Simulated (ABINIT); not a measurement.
Two runs on PtS2 (P-3m1).

The structure is trigonal, space group P-3m1 (No. 164). The conventional cell has a = 3.549 Å, b = 3.549 Å, c = 5.597 Å, α = 90.00°, β = 90.00°, γ = 120.00°. Pt has 6 S at 2.39 Å nearest. S has 3 Pt at 2.39 Å nearest. Farther neighbours and most contacts between anions are not listed.

```
Pt S
1.0
     3.54874    0.00000    0.00000
    -1.77437    3.07330    0.00000
     0.00000    0.00000    5.59707
Pt S
1 2
Cartesian
  0.0000 0.0000 0.0000
  1.7744 1.0244 4.3638
  0.0000 2.0489 1.2332
```

The cell and positions are those that the Materials Project relaxed with its own functionals (PBE, PBE+U or r2SCAN), kept fixed. Spin-orbit coupling is left out unless a run names it.

The first (ABINIT, G0W0 on LDA, norm-conserving files, 3×3×2 mesh, 89 bands, screening to 130.6 eV, Godby-Needs plasmon pole) moved the gap on the mesh from 1.45 eV to 2.54 eV.

What gap does the second give (ABINIT, evGW0 on LDA, norm-conserving files, 3×3×2 mesh, 89 bands, screening to 130.6 eV, Godby-Needs plasmon pole, carried to self-consistency)?

2.64 eV, that is +0.10 eV from the first. Updating the levels in G widens the gap a little.

A denser mesh or path gives a starting gap of 1.17 eV: the GW mesh misses a band edge, so its gaps are not the fundamental one.

The 3×3×2 mesh is coarse for this cell, which bears on the long-range parts of exchange and screening.

Measured cost of this study's runs, whether or not they are used above (ABINIT, LDA, PtS2, 3 atoms, cutoff 34 Ha), all on 4 MPI ranks of Arm Neoverse V1, shared host:

| run | k-mesh | bands | screening cutoff | frequencies | runs | wall time |
| --- | --- | --- | --- | --- | --- | --- |
| SCF | 6×6×4 | – | – | – | 1 | 23 s |
| states at fixed density | 3×3×2 | 97 | – | – | 1 | 29 s |
| screening | 3×3×2 | 89 | 4.8 Ha | plasmon pole | 1 | 14 s |
| G0W0 self-energy | 3×3×2 | 89 | 4.8 Ha | plasmon pole | 1 | 5.8 s |
| evGW0 self-energy, one cycle | 3×3×2 | 89 | 4.8 Ha | plasmon pole | 4 | 42 to 43 s each |

Each time is that of one step. Some steps read the files of earlier runs, which need not all be listed here.

[Paths, hosts, dates, memory and timing lines, banners, echoed tables and standing remarks are left out of the program output.]

[Logs are printed without paths, hosts, clocks, repeated set-up lines and the standing remarks that a program may print on its own settings, such as how far it seeks lower states.]

[Runs of the session that timed out or met a known fault of the program may be left out.]

[Hosts, paths, dates, database ids (printed as entryN), source tags and the programs' standing remarks are cut or masked in the printed files.]

[G0W0 gaps are taken among the corrected bands and points alone; a level outside them can change the order at an edge.]

[Where the unnamed code stands beside ABINIT at settings called matched, ABINIT's density can come from a denser mesh and the files from another edition; pairs whose starting gaps differed by over 0.03 eV were left out, so agreement reads better than it is.]
